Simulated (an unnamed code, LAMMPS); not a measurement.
## Glassy 83P2O5-17Al2O3 (mol %) (80 atoms): a reference run and its variants

Density of this cell: 2.59 g/cm³. The cell holds 80 atoms: 20 P, 4 Al and 56 O. Cell: a = 10.138 Å, b = 10.138 Å, c = 10.138 Å, α = 90.0°, β = 90.0°, γ = 90.0°. 80 atoms (20 P, 4 Al, 56 O) placed at random at 2.43 g/cm³, melted at 4000 K for 10 ps at fixed volume with the Morse and Coulomb pair potential with partial charges (Pedone, Malavasi, Menziani, Cormack and Segre, J. Phys. Chem. B 110, 11780 (2006)). Quenched from 4000 K to 300 K at 6 K/ps and fixed volume, held 10 ps at zero pressure.

Geometry: as in the input.

Reference run: Kohn-Sham DFT, PBE, PAW (set soft_2), plane waves (unnamed code), cutoff 420 eV, Γ point, fixed occupations.

| Item | Value |
| --- | --- |
| r.m.s. force component | 1.434 eV/Å |
| pressure | 1.449 GPa |
| gap (highest filled to lowest empty level) | 1.354 eV |
| SCF cycles | 10 |
| time | 7.3 s on 8 threads of Arm Neoverse V2, shared host |

**Question.** The same geometry is run again with each of these changes. How far do the results move, and how long does each run take?
- k-mesh 2×2×2
- cutoff 500 eV
- support functions high
- functional revPBE

Each row is set against the plane-wave reference (Kohn-Sham DFT, PBE, PAW (set soft_2), plane waves; r.m.s. force component 1.43 eV/Å). Energies are set beside the reference only for runs with its functional, potentials and electron count. The program adds a Pulay correction for the finite basis to its stress, so pressure follows the cutoff otherwise than in a code without one. Times are for 8 threads of Arm Neoverse V2, shared host. The reference's time includes ELF and grids, which some other runs skip.

| run | Δ force, r.m.s. (meV/Å) | share of r.m.s. force (%) | Δ energy (meV/atom) | Δ pressure (GPa) | Δ gap (eV) | cycles | time | host memory (GiB) |
| --- | --- | --- | --- | --- | --- | --- | --- | --- |
| reference | - | - | - | - | - | 10 | 7.3 s | 1.2 |
| k-mesh 2×2×2 | 10.7 | 0.745 | -1.39 | 0.0392 | 0.0111 | 10 | 51 s | 10 |
| cutoff 500 eV | 1.10 | 0.0768 | -3.71 | 0.0242 | 0.0011 | 10 | 8.1 s | 1.5 |
| support functions high | 0.824 | 0.0575 | -5.73 | 0.0106 | 6.0e-4 | 19 | 5.9 min | 11 |
| functional revPBE | 48.3 | 3.37 | - | 2.50 | 0.015 | 10 | 6.6 s | 1.2 |

The change to functional revPBE moves the forces by 48 meV/Å r.m.s. (3.4 %). Among numerical settings the force difference runs from 0.82 meV/Å (support functions high) to 11 meV/Å (k-mesh 2×2×2). At 80 atoms the run with support functions high takes roughly 49 times the time of plane waves (whose run also made extra analyses, so the like-for-like ratio is larger), in 19 SCF cycles against 10. In energy the support functions at preset levels lie below plane waves at 420 eV. Their grid holds more waves than that cutoff, so part of the difference is likely the reference's own basis error. 

[Hosts, paths, dates, database ids (printed as entryN), source tags and the programs' standing remarks are cut or masked in the printed files.]
